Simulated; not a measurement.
# CdAg (Pm-3m): a soft mode frozen in

Which phase does CdAg (Pm-3m) fall into along its unstable mode, and how much energy does it gain?

Main program and level: unnamed code; DFT PBEsol, scalar-relativistic, plane waves, PAW; PAW set soft_1.

## Step 1: Starting point

Symmetry: Pm-3m, No. 221, cubic system. Conventional cell: a = 3.310 Å, b = 3.310 Å, c = 3.310 Å, α = 90.00°, β = 90.00°, γ = 90.00°. Cd has 8 Ag at 2.87 Å nearest. Nearest to Ag lie 8 Cd at 2.87 Å. Farther neighbours are not listed.

Structure file:

```cif
data_structure
_symmetry_space_group_name_H-M 'P 1'
_symmetry_Int_Tables_number 1
_cell_length_a 3.3100
_cell_length_b 3.3100
_cell_length_c 3.3100
_cell_angle_alpha 90.000
_cell_angle_beta 90.000
_cell_angle_gamma 90.000
_cell_volume 36.26
loop_
_atom_site_label
_atom_site_type_symbol
_atom_site_fract_x
_atom_site_fract_y
_atom_site_fract_z
_atom_site_occupancy
Cd1 Cd 0.50000 0.50000 0.50000 1
Ag2 Ag 0.00000 0.00000 0.00000 1
```

## Step 2: Response at finite wavevector

The cell comes from relaxations at this level that are not shown. Stability and thermal properties need the whole zone. Linear response on a 4×4×4 q mesh gives force constants as far as a supercell of that size would.

input.yaml reads:

```yaml
crystal:
  lattice:
    - [3.3099760441, 0.0, 0.0]
    - [0.0, 3.3099760441, 0.0]
    - [0.0, 0.0, 3.3099760441]
  atoms:
    - { symbol: Cd, position: [0.5, 0.5, 0.5] }
    - { symbol: Ag, position: [0.0, 0.0, 0.0] }
kpoints:
  mp_grid: { grid: [12, 12, 12] }
hamiltonian:
  xc: pbesol
  pseudopotentials: { kind: paw, paw: { folder: soft_1 }, xc_functional: pbe }
scf:
  occupations: { method: methfessel_paxton, width: 0.2 }
output:
  eigenvalues: true
phonons:
  method: dfpt
  qmesh: [4, 4, 4]
  temperatures: { t_max: 1000, t_step: 50 }
  qpath:
    path:
      - [[0.0, 0.0, 0.0], [0.0, 0.5, 0.0], [0.5, 0.5, 0.0], [0.0, 0.0, 0.0], [0.5, 0.5, 0.5], [0.0, 0.5, 0.0]]
      - [[0.5, 0.5, 0.5], [0.5, 0.5, 0.0]]
    npoints: 10
```

On the command line:

```console
$ dft run input.yaml --threads 4 --pin off --max-ram 10240MiB --backend cpu --events-out ev --progress --plain --runs-dir out
```

Numbers of over 12 decimals in the logs are rounded to 6 here.

Log:

```text
Engine: dft, x86_64-unknown-linux-gnu
Pseudopotentials: kind: paw
Pseudopotential: Cd, paw, valence charge 20, recommended cutoff 420 eV (normal), soft_1/Cd.paw
Pseudopotential: Ag, paw, valence charge 19, recommended cutoff 420 eV (normal), soft_1/Ag.paw
Functional definition: PBEsol
  exchange = pbesol_x
  correlation = pbesol_c
Crystal: 2 atoms, lattice volume = 36.264 Å³
Basis set: ecut = 420 eV, 739 PW (Γ), exchange–correlation on 48×48×48 points (8 copies of the dense FFT grid, shifted against one another)
Bands: 24, of which v1, the nominal top of the filled ones, is band 20 counted from 1 (19 counted from 0)
Symmetry: 48 space group operations
k-points: 84 of 1728
Non-local potential: Cd, projectors of the file, l = 0: 3, l = 1: 2, l = 2: 2, l = 3: 1
Non-local potential: Ag, projectors of the file, l = 0: 3, l = 1: 2, l = 2: 2, l = 3: 1
PAW form: soft (Blöchl's): semilocal exchange-correlation on the pseudo side does not see the compensation charge
PAW frozen core: Cd, regenerated for the run's functional, and the local potential with it (the file was generated under x = pbe(κ = 0.804, μ = 0.219515), c = pbe(β = 0.066725))
PAW frozen core: Ag, regenerated for the run's functional, and the local potential with it (the file was generated under x = pbe(κ = 0.804, μ = 0.219515), c = pbe(β = 0.066725))
PAW one-centre angular grid: Cd, 590 points (default); XC on 64 Gauss nodes
PAW one-centre angular grid: Ag, 590 points (default); XC on 64 Gauss nodes
Initial density: superposition of atomic densities (chi_scale 0.1, normalization cell, long waves kept (reshape's long-wave potential 0.00 eV rms))
Initial wavefunctions: pseudopotential atomic-orbital guess
Functional: x = pbesol(κ = 0.804, μ = 0.123457), c = pbesol(β = 0.046)
SCF iter   1: F=—  HF=-15707.460596 eV  |F-HF|=—  |Δ(HF+E_count)|=         —  Δρ=9.27e-2  dr2=3.68e0  ethr=3.10e-3  ⟨swp⟩=4.6  Hψ=7363  notcnv=0
preconditioner: auto → Kerker (q_TF=auto, 2.762 Å⁻¹)  [metal: Δε(μ)=0.062 eV  Ē_g=12.563 eV  σ=0.200 eV  W_gap=0.26  n_scr=18 (ndim 8)  ℏωp=29.6 eV  f_vac=0.000  D(μ)=0.69/eV (n_scr^D=0)]
SCF iter   2: F=—  HF=-15706.651186 eV  |F-HF|=—  |Δ(HF+E_count)|=   8.09e-1  S|Δr|=    0.00e0  Δρ=2.42e-2  dr2=2.35e-1  ethr=3.10e-3  ⟨swp⟩=2.0  Hψ=4248  notcnv=0  defer=31
SCF iter   3: F=—  HF=-15706.596493 eV  |F-HF|=—  |Δ(HF+E_count)|=   5.47e-2  S|Δr|=    0.00e0  Δρ=1.23e-2  dr2=4.75e-2  ethr=6.03e-4  ⟨swp⟩=1.0  Hψ=2656  notcnv=0  defer=31
SCF iter   4: F=—  HF=-15706.590333 eV  |F-HF|=—  |Δ(HF+E_count)|=   6.16e-3  S|Δr|=    0.00e0  Δρ=2.93e-3  dr2=1.85e-3  ethr=1.22e-4  ⟨swp⟩=2.4  Hψ=3110  notcnv=0  defer=31
SCF iter   5: F=—  HF=-15706.590396 eV  |F-HF|=—  |Δ(HF+E_count)|=   6.32e-5  S|Δr|=    0.00e0  Δρ=7.52e-4  dr2=1.05e-4  ethr=4.74e-6  ⟨swp⟩=2.3  Hψ=3239  notcnv=0  defer=31
SCF iter   6: F=—  HF=-15706.590384 eV  |F-HF|=—  |Δ(HF+E_count)|=   1.25e-5  S|Δr|=    0.00e0  Δρ=2.24e-4  dr2=1.37e-5  ethr=2.68e-7  ⟨swp⟩=2.0  Hψ=3212  notcnv=0  defer=31
SCF iter   7: F=—  HF=-15706.590379 eV  |F-HF|=—  |Δ(HF+E_count)|=   4.68e-6  S|Δr|=    0.00e0  Δρ=3.02e-5  dr2=2.26e-7  ethr=3.53e-8  ⟨swp⟩=2.8  Hψ=3237  notcnv=0  defer=31
SCF iter   8: F=—  HF=-15706.590384 eV  |F-HF|=—  |Δ(HF+E_count)|=   5.24e-6  S|Δr|=    0.00e0  Δρ=6.14e-6  dr2=1.05e-8  ethr=5.80e-10  ⟨swp⟩=2.1  Hψ=2918  notcnv=0  defer=31
SCF iter   9: F=—  HF=-15706.590384 eV  |F-HF|=—  |Δ(HF+E_count)|=  4.20e-10  S|Δr|=    0.00e0  Δρ=5.13e-7  dr2=1.20e-10  ethr=2.70e-11  ⟨swp⟩=2.0  Hψ=2419  notcnv=0  defer=31
SCF iter  10: F=-15706.590384 eV  HF=-15706.590384 eV  |F-HF|=3.64e-12  |Δ(HF+E_count)|=  7.28e-12  S|Δr|=    0.00e0  Δρ=1.35e-7  dr2=9.13e-12  ethr=1.00e-12  ⟨swp⟩=6.6  Hψ=8630  notcnv=0
the search or the solves at the SCF's close seem to have found levels that the self-consistency loop had missed (the run counts 1). By its estimate they hold under 1e-12 electrons; where the run keeps them, the occupations were computed again with them
SCF 1 converged in 10 iterations: F = -15706.590384 eV  dr2 = 9.13e-12
  greatest PAW one-centre occupation: 1.001 electrons in one spin orbital (limit 2), on the Ag atom at site 1 (counted from 0), in its partial waves of l = 0
phonons: the bands overlap, so this run is a metal and interpolates without the dipole-dipole term. If the crystal is really an insulator or semiconductor, its LO-TO splitting is missing
NSCF: frozen V_eff on 84 k-points
WARN: eigensolver did not converge in 4 slots of this pass, the one above among them; of largest residual over every band (k=46): 1 band(s) unlocked (lowest unlocked band 23, counted from 0; max residual 6.53e-6 eV among the unlocked bands, 6.53e-6 eV over every band); of lowest unlocked band (k=21): band 23
NSCF: frozen V_eff on 196 k-points
DFPT response loops at q = (0, 0, 0) (fractional): preconditioner auto → Kerker (q_TF=auto, 2.762 Å⁻¹) (partly filled bands, converged f_vac=0.000); β = 1.00, the filter's whole step (`scf.mixing.beta` (0.50) is not read by the response loops under this deck's `scf.mixing.preconditioner`; to damp them name `kerker` or `kerker_dos`, under which they read `scf.mixing.beta`, and type it under 1.00, their step now; both keys bind the ground state too); Broyden in place of MSR1
NSCF: frozen V_eff on 1176 k-points
DFPT response loops at q = (0, 0, 0.25) (fractional): mixed as the last ones told, above
NSCF: frozen V_eff on 686 k-points
DFPT response loops at q = (0, 0, -0.5) (fractional): mixed as the last ones told, above
NSCF: frozen V_eff on 2016 k-points
DFPT response loops at q = (0, 0.25, 0.25) (fractional): mixed as the last ones told, above
NSCF: frozen V_eff on 1176 k-points
DFPT response loops at q = (0, 0.25, -0.5) (fractional): mixed as the last ones told, above
NSCF: frozen V_eff on 686 k-points
DFPT response loops at q = (0, -0.5, -0.5) (fractional): mixed as the last ones told, above
NSCF: frozen V_eff on 1872 k-points
DFPT response loops at q = (0.25, 0.25, 0.25) (fractional): mixed as the last ones told, above
NSCF: frozen V_eff on 2016 k-points
DFPT response loops at q = (0.25, 0.25, -0.5) (fractional): mixed as the last ones told, above
NSCF: frozen V_eff on 1176 k-points
DFPT response loops at q = (0.25, -0.5, -0.5) (fractional): mixed as the last ones told, above
NSCF: frozen V_eff on 392 k-points
DFPT response loops at q = (-0.5, -0.5, -0.5) (fractional): mixed as the last ones told, above
SCF converged after 10 iterations
Stability not checked: this state was not tested for a lower state beside it, because cold or Methfessel-Paxton smearing, or corrected tetrahedra, fill the levels in a way that the test cannot read (fill_not_monotonic; see scf.lower_state_search)
Free energy (F): -15706.590384 eV
Harris-Foulkes:  -15706.590384 eV  (|F-HF|=3.64e-12)
Internal energy: -15706.590937 eV  (E = F + TS)
E sigma→0 (E₀):  -15706.590522 eV
Entropy (-TS):   0.000552 eV (0.276 meV/atom)
Fermi energy:    16.936628 eV
--- Per-component energies (eV) ---
  E_band       = -595.999252
  E_kinetic    = 908.277319
  E_local      = -4828.832696  (includes V_loc(G=0)·N_el)
  E_nonlocal   = 155.834263
  E_hartree    = 2309.814641
  E_xc         = -314.731943
  E_vxc        = -398.155755  (∫ρ·V_xc dr)
  E_paw        = -7915.271171  (= ΣΔE_a)
  E_vpaw       = -1052.752391  (= ΣTr[D̂ρ^β])
  E_aug_tail   = 0.000618  (compensation charges beyond the density's cutoff)
  E_ewald      = -6022.346669
  E_core_change = 0.664701  (= ΣΔE_core)
  E_smearing   = 0.000552  (= −TS)
  E_closure    = -0.000000  (closes the sum)
  Σ components = -15706.590384   (vs F -15706.590384, Δ=0.00e0)
--- Band table (eV; the first three rows and the last of 84) ---
  k-point 0: bands = [... 16 lower, 12.6732, 12.6732, 12.6732, 21.9813, 21.9813, 21.9813, 26.7931, 27.8996]
  k-point 1: bands = [... 16 lower, 12.6191, 12.6191, 12.6609, 21.1372, 22.1775, 22.1775, 27.1016, 27.9181]
  k-point 2: bands = [... 16 lower, 12.4775, 12.4775, 12.6270, 19.4721, 22.7437, 22.7437, 27.2534, 27.9752]
  k-point 83: bands = [... 16 lower, 12.9501, 12.9501, 19.4345, 21.1550, 21.1550, 21.1550, 21.3249, 21.3249]
--- Phonons (Γ-DFPT): 2 representative perturbations + reference (Σ response iterations 6) ---
  ASR residual: 9.764e-5 → 0.000e0 eV/Å²; symmetrization residual: 2.308e-5 eV/Å²
  ASR residual per site (eV/Å²): 9.76e-5 1.24e-5
  Γ frequencies (cm⁻¹): 0.00 0.00 0.00 135.73 135.73 135.73
--- Phonons (arbitrary-q DFPT): 10 irreducible q on the 4×4×4 mesh ---
  q = [0.0000, 0.0000, 0.0000] (star 1, of the zone-centre solve; hermiticity 1.24e-5, symmetrization 8.00e-12): -0.00 -0.00 0.00 135.73 135.73 135.73
  q = [0.0000, 0.0000, 0.2500] (star 6, 4 solved perturbations in 1848 linear systems a pass and spin channel, the states on 588 of 1728 k-point pairs; hermiticity 8.20e-6, symmetrization 3.56e-12): 54.58 54.58 72.07 126.05 126.05 136.71
  q = [0.0000, 0.0000, -0.5000] (star 3, 4 solved perturbations in 1078 linear systems a pass and spin channel, the states on 343 of 1728 k-point pairs; hermiticity 8.70e-10, symmetrization 1.43e-8): 94.36 94.36 96.20 96.20 106.13 123.34
  q = [0.0000, 0.2500, 0.2500] (star 12, 4 solved perturbations in 3108 linear systems a pass and spin channel, the states on 1008 of 1728 k-point pairs; hermiticity 7.26e-6, symmetrization 1.12e-12): -6.37 73.45 94.94 116.30 116.93 148.96
  q = [0.0000, 0.2500, -0.5000] (star 12, 6 solved perturbations on 588 of 1728 k-point pairs; hermiticity 2.31e-6, symmetrization 4.42e-8): 49.19 52.27 98.11 98.60 143.85 148.90
  q = [0.0000, -0.5000, -0.5000] (star 3, 4 solved perturbations in 1078 linear systems a pass and spin channel, the states on 343 of 1728 k-point pairs; hermiticity 3.26e-6, symmetrization 1.33e-10): -16.99 -16.99 100.41 104.07 160.38 160.38
  q = [0.2500, 0.2500, 0.2500] (star 8, 2 solved perturbations on 936 of 1728 k-point pairs; hermiticity 1.87e-6, symmetrization 6.62e-12): 49.18 49.18 77.94 131.60 135.56 135.56
  q = [0.2500, 0.2500, -0.5000] (star 12, 4 solved perturbations in 3108 linear systems a pass and spin channel, the states on 1008 of 1728 k-point pairs; hermiticity 2.26e-6, symmetrization 3.74e-8): 46.50 53.90 92.91 104.86 142.58 147.77
  q = [0.2500, -0.5000, -0.5000] (star 6, 4 solved perturbations in 1848 linear systems a pass and spin channel, the states on 588 of 1728 k-point pairs; hermiticity 1.05e-6, symmetrization 1.51e-9): 46.83 46.83 93.68 102.47 144.59 144.59
  q = [-0.5000, -0.5000, -0.5000] (star 1, 2 solved perturbations on 196 of 1728 k-point pairs; hermiticity 3.42e-13, symmetrization 3.35e-12): 98.59 98.59 98.59 115.82 115.82 115.82
  sum rule: each row above includes the acoustic sum rule's correction from the zone centre's row sums; it moved no ω² by more than (0.49 cm⁻¹)²
  mesh force constants: q→R imaginary residual 4.12e-18; ASR residual 9.764e-5 → 0.000e0 eV/Å²; symmetrization residual 5.329e-15 eV/Å²
  interpolated dispersion: 62 rows × 6 modes
  density of states and harmonic sums: on the 20×20×20 q-mesh, interpolated from the force constants of a 4×4×4 supercell (no non-analytic term)
  largest difference from the sums on the solved wave vectors: F 9.21e-2 eV, S 1.15e-4 and C_V 2.34e-5 eV/K
  zero-point energy: 0.035759 eV/cell   skipped modes (ω ≤ 0): 26, of them read as no rigid motion or as one in doubt: 23 (5.775e-2 modes/cell left out, lowest -16.99 cm⁻¹)   left out of the sums: 9.69e-3 of the cell's modes: C_V's classical limit lies that fraction below 3 k_B per atom; for a crystal, a wire or a layer, F and S can be off by more, and a phonons.interpolated_qmesh denser along its periods is the remedy for the sampling
```

It took 3.6 min on 4 threads of Intel Xeon Platinum 8488C (Sapphire Rapids), shared host; peak memory 2.2 GiB; 14 min of CPU time.

Numbers from this step:

- volume per atom: 18.13 Å³
- gap on the k-mesh: 0 eV
- sum-rule residual before enforcement: 9.76e-5 eV/Å²
- lowest frequency on the path: -16.99 cm⁻¹
- point group: m-3m
- highest frequency on the path or at a solved wavevector: 160.4 cm⁻¹
- highest optical mode at the zone centre (no LO-TO term): 135.7 cm⁻¹
- lowest optical zone-centre mode: 135.7 cm⁻¹
- lowest mode on the q mesh (acoustic modes at Γ apart): -16.99 cm⁻¹

Frequencies (cm⁻¹) solved at each irreducible wavevector; negative means imaginary. Frequencies by wavevector, by row:

```csv
q in reciprocal lattice units,star,mode 1,mode 2,mode 3,mode 4,mode 5,mode 6
0 0 0,1,0,0,0,135.7,135.7,135.7
0 0 0.25,6,54.6,54.6,72.1,126,126,136.7
0 0 -0.5,3,94.4,94.4,96.2,96.2,106.1,123.3
0 0.25 0.25,12,-6.4,73.5,94.9,116.3,116.9,149
0 0.25 -0.5,12,49.2,52.3,98.1,98.6,143.8,148.9
0 -0.5 -0.5,3,-17,-17,100.4,104.1,160.4,160.4
0.25 0.25 0.25,8,49.2,49.2,77.9,131.6,135.6,135.6
0.25 0.25 -0.5,12,46.5,53.9,92.9,104.9,142.6,147.8
0.25 -0.5 -0.5,6,46.8,46.8,93.7,102.5,144.6,144.6
-0.5 -0.5 -0.5,1,98.6,98.6,98.6,115.8,115.8,115.8
```

Interpolated from a 4×4×4 q mesh. Phonon branches along the path, in cm⁻¹:

```csv
point,branch 1,branch 2,branch 3,branch 4,branch 5,branch 6
Γ,0,0,0,136,136,136
halfway,55,55,72,126,126,137
X,94,94,96,96,106,123
halfway,49,52,98,99,144,149
M,-17,-17,100,104,160,160
halfway,-6,74,95,116,117,149
Γ,0,0,0,136,136,136
halfway,49,49,78,132,136,136
R,99,99,99,116,116,116
halfway,46,54,93,105,143,148
X,94,94,96,96,106,123
jump to R,99,99,99,116,116,116
halfway,47,47,94,102,145,145
M,-17,-17,100,104,160,160
```

The phonon branches as a text plot (rows in cm⁻¹):

```
    157 |           *******                                   ***
    149 |           *      ***                      **
    142 |          *      *   ***        ***      *****     **
    135 |******   **       **   *********** *    **   **   *
    127 |   *  * **            **   *      ***   *     **
    120 |    *  *            ***             *  *        **
    112 |     *  *         ** *      ***      *****     * **
    105 |      **    ******                        ***   *  **  *
     98 |       **********   **        *      ****    ******  ***
     90 |     ** *        *          **      *  * ***** * * **
     83 |    *             **               **          *
     75 |   * *   *        *** *        *        *     *   *
     68 |         *                 *    ****         *
     61 |    *     *      *   *          ***      *  **     *
     53 |   *                   *                  ***
     46 |  *                   *       **          **        *
     38 |           *    *           **
     31 | **         *          *  *
     24 | *          *           *  *                         *
     16 |*            * *      *** *
      9 |*                    *  *
      1 |                         *                            *
     -6 |                    *
    -13 |              ******                                   *
         Γ      X      M          Γ            R        X|R     M
```

Symmetry leaves 10 wavevectors to solve. The lowest mode among them, the acoustic zeros apart, lies at q = (0, -0.5, -0.5) and is imaginary, 17.0i cm⁻¹, so the energy falls along it.

## Step 3: The mode frozen in, largest atomic shift 0 Å

The mode followed lies at q = (0, -0.5, -0.5) with frequency 17.0i cm⁻¹ and is 2-fold degenerate, the softest among the wavevectors solved. At small amplitude the distorted cell has space group no. 51 by a symmetry search on the positions. The undistorted cell that holds it gives the zero of energy on the same k mesh.

System of this step: CdAg. Symmetry: Pm-3m, No. 221, cubic system. Conventional cell: a = 3.310 Å, b = 3.310 Å, c = 3.310 Å, α = 90.00°, β = 90.00°, γ = 90.00°. Cd has 8 Ag at 2.87 Å nearest. Nearest to Ag lie 8 Cd at 2.87 Å. Farther neighbours are not listed.

input.yaml, the sections that differ from step 2:

```yaml
crystal:
  lattice:
    - [-3.3099760441, 0.0, 0.0]
    - [0.0, -3.3099760441, -3.3099760441]
    - [0.0, -3.3099760441, 3.3099760441]
  atoms:
    - { symbol: Cd, position: [0.5, 0.0, 0.5] }
    - { symbol: Cd, position: [0.5, 0.5, 0.0] }
    - { symbol: Ag, position: [1.0, 0.5, 0.5] }
    - { symbol: Ag, position: [1.0, 0.0, 0.0] }
kpoints:
  mp_grid: { grid: [12, 10, 10] }
output:
  forces: true
  stress: true
  eigenvalues: true
# hamiltonian, scf: as in step 2
# phonons: removed
```

Log:

```text
[...]
Crystal: 4 atoms, lattice volume = 72.528 Å³
Basis set: ecut = 420 eV, 1459 PW (Γ), exchange–correlation on 48×64×64 points (8 copies of the dense FFT grid, shifted against one another)
Bands: 47, of which v1, the nominal top of the filled ones, is band 39 counted from 1 (38 counted from 0)
Symmetry: 32 space group operations
[...]
k-points: 147 of 1200
[...]
k-point 0: bands = [... 35 lower, 12.6707, 12.9230, 15.4409, 15.4409, 18.4760, 18.8994, 21.9808, 21.9808, ... 4 higher]
  k-point 1: bands = [... 35 lower, 12.6668, 12.8351, 14.8640, 15.6249, 18.6522, 19.4705, 21.6923, 21.7332, ... 4 higher]
  k-point 2: bands = [... 35 lower, 12.6336, 12.6570, 13.8182, 16.1086, 18.7600, 20.9366, 21.0678, 21.1009, ... 4 higher]
  k-point 146: bands = [... 35 lower, 12.9223, 15.4405, 15.4405, 15.4407, 15.4407, 18.4760, 18.4760, 18.8994, ... 4 higher]
[key lines of the parts left out:]
SCF converged after 8 iterations
Free energy (F): -31413.189259 eV
Fermi energy:    16.979917 eV
P = ⅓ Tr σ = -0.1222 GPa (-1.222 kbar)
```

Elapsed: 3.5 s, on 4 threads; peak memory 0.67 GiB; 13 s of CPU time.

Numbers from this step:

| Quantity | Value |
| --- | --- |
| pressure | -0.1222 GPa |
| energy from the undistorted cell | 0 meV/atom |

The run ends at a pressure of -0.12 GPa.

## Step 4: The mode frozen in, largest atomic shift 0.14 Å

The atoms are moved along the unstable eigenvector, the largest shift by 0.14 Å, with the cell fixed.

input.yaml, the sections that differ from step 3:

```yaml
crystal:
  lattice:
    - [-3.3099760441, 0.0, 0.0]
    - [0.0, -3.3099760441, -3.3099760441]
    - [0.0, -3.3099760441, 3.3099760441]
  atoms:
    - { symbol: Cd, position: [0.5, -0.0262588167, 0.5] }
    - { symbol: Cd, position: [0.5, 0.5262588167, 0.0] }
    - { symbol: Ag, position: [1.0, 0.4700919439, 0.5] }
    - { symbol: Ag, position: [1.0, 0.0299080561, 0.0] }
# kpoints, hamiltonian, scf, output: as in step 3
```

Log:

```text
[...]
Crystal: 4 atoms, lattice volume = 72.528 Å³
Basis set: ecut = 420 eV, 1459 PW (Γ), exchange–correlation on 48×64×64 points (8 copies of the dense FFT grid, shifted against one another)
Bands: 47, of which v1, the nominal top of the filled ones, is band 39 counted from 1 (38 counted from 0)
Symmetry: 8 space group operations
[...]
k-points: 252 of 1200
[...]
k-point 0: bands = [... 35 lower, 12.6880, 12.9065, 15.4385, 15.5558, 18.3976, 18.8099, 21.9781, 22.1881, ... 4 higher]
  k-point 1: bands = [... 35 lower, 12.6830, 12.8773, 14.8612, 15.7075, 18.5052, 19.4405, 21.8817, 21.9382, ... 4 higher]
  k-point 2: bands = [... 35 lower, 12.6814, 12.7788, 13.8166, 16.1223, 18.5710, 20.8787, 21.2371, 21.3552, ... 4 higher]
  k-point 251: bands = [... 35 lower, 12.9267, 15.4704, 15.4704, 15.4762, 15.4762, 18.4384, 18.4384, 18.8757, ... 4 higher]
[key lines of the parts left out:]
SCF converged after 8 iterations
Free energy (F): -31413.190641 eV
Fermi energy:    16.975757 eV
P = ⅓ Tr σ = -0.0391 GPa (-0.391 kbar)
```

Elapsed: 6.2 s, on 4 threads; peak memory 0.87 GiB.

This step gave:

```
pressure                         : -0.03909 GPa
energy from the undistorted cell : -0.362 meV/atom
```

The energy, extrapolated to zero smearing, is -0.36 meV/atom against the undistorted cell.

The run ends at a pressure of -0.04 GPa, with forces up to 0.0077 eV/Å.

[end of part 1 of 2]

[Logs are printed without paths, hosts, clocks, repeated set-up lines and the standing remarks that a program may print on its own settings, such as how far it seeks lower states.]

[Hosts, paths, dates, database ids (printed as entryN), source tags and the programs' standing remarks are cut or masked in the printed files.]
